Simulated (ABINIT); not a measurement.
An input for ABINIT 10.8.3 (AlP (F-43m)):

```
acell 3*1.0 Angstrom
rprim 
  -0.000000000000 2.725500000000 2.725500000000
  2.725500000000 -0.000000000000 2.725500000000
  2.725500000000 2.725500000000 -0.000000000000
ntypat 2
znucl 13 15
natom 2
typat 1 2
xred 
  0.000000000000 0.000000000000 0.000000000000
  0.250000000000 0.250000000000 0.250000000000
pp_dirpath "pseudos"
pseudos "Al.upf, P.upf"
ecut 18
ngkpt 4 4 4
nshiftk 1
shiftk 0 0 0
kptopt 1
chksymbreak 0
istwfk *1
occopt 1
irdwfk 1
optdriver 4
nband 110
gwcalctyp 10
ecutsigx 18
symsigma 1
nkptgw 8
kptgw 
  0.0000000000 0.0000000000 0.0000000000
  0.2500000000 0.0000000000 0.0000000000
  0.5000000000 0.0000000000 0.0000000000
  0.2500000000 0.2500000000 0.0000000000
  0.5000000000 0.2500000000 0.0000000000
  -0.2500000000 0.2500000000 0.0000000000
  0.5000000000 0.5000000000 0.0000000000
  -0.2500000000 0.5000000000 0.2500000000
bdgw 
  1 8
  1 8
  1 8
  1 8
  1 8
  1 8
  1 8
  1 8
ecuteps 4.8
irdscr 1
ppmodel 1
irdqps 1
indata_prefix "in"
outdata_prefix "out"
tmpdata_prefix "tmp"
```

The database entry behind the starting cell differs from later determinations by our own check (0.1 to 0.3 % short, probably kX units), so it need not match the best structure at ambient conditions.

```sh
OMP_NUM_THREADS=1 mpirun -n 4 abinit run.abi > log
```

Question: How long will it take on 4 MPI ranks of Arm Neoverse V2, shared host, and how much memory?

It took 31 s; on shared hardware allow 15 s to 61 s. Peak host memory was 0.55 GiB.

[Paths, hosts, dates, memory and timing lines, banners, echoed tables and standing remarks are left out of the program output.]

[Logs are printed without paths, hosts, clocks, repeated set-up lines and the standing remarks that a program may print on its own settings, such as how far it seeks lower states.]

[Runs of the session that timed out or met a known fault of the program may be left out.]

[Hosts, paths, dates, database ids (printed as entryN), source tags and the programs' standing remarks are cut or masked in the printed files.]

[G0W0 gaps are taken among the corrected bands and points alone; a level outside them can change the order at an edge.]

[Where the unnamed code stands beside ABINIT at settings called matched, ABINIT's density can come from a denser mesh and the files from another edition; pairs whose starting gaps differed by over 0.03 eV were left out, so agreement reads better than it is.]
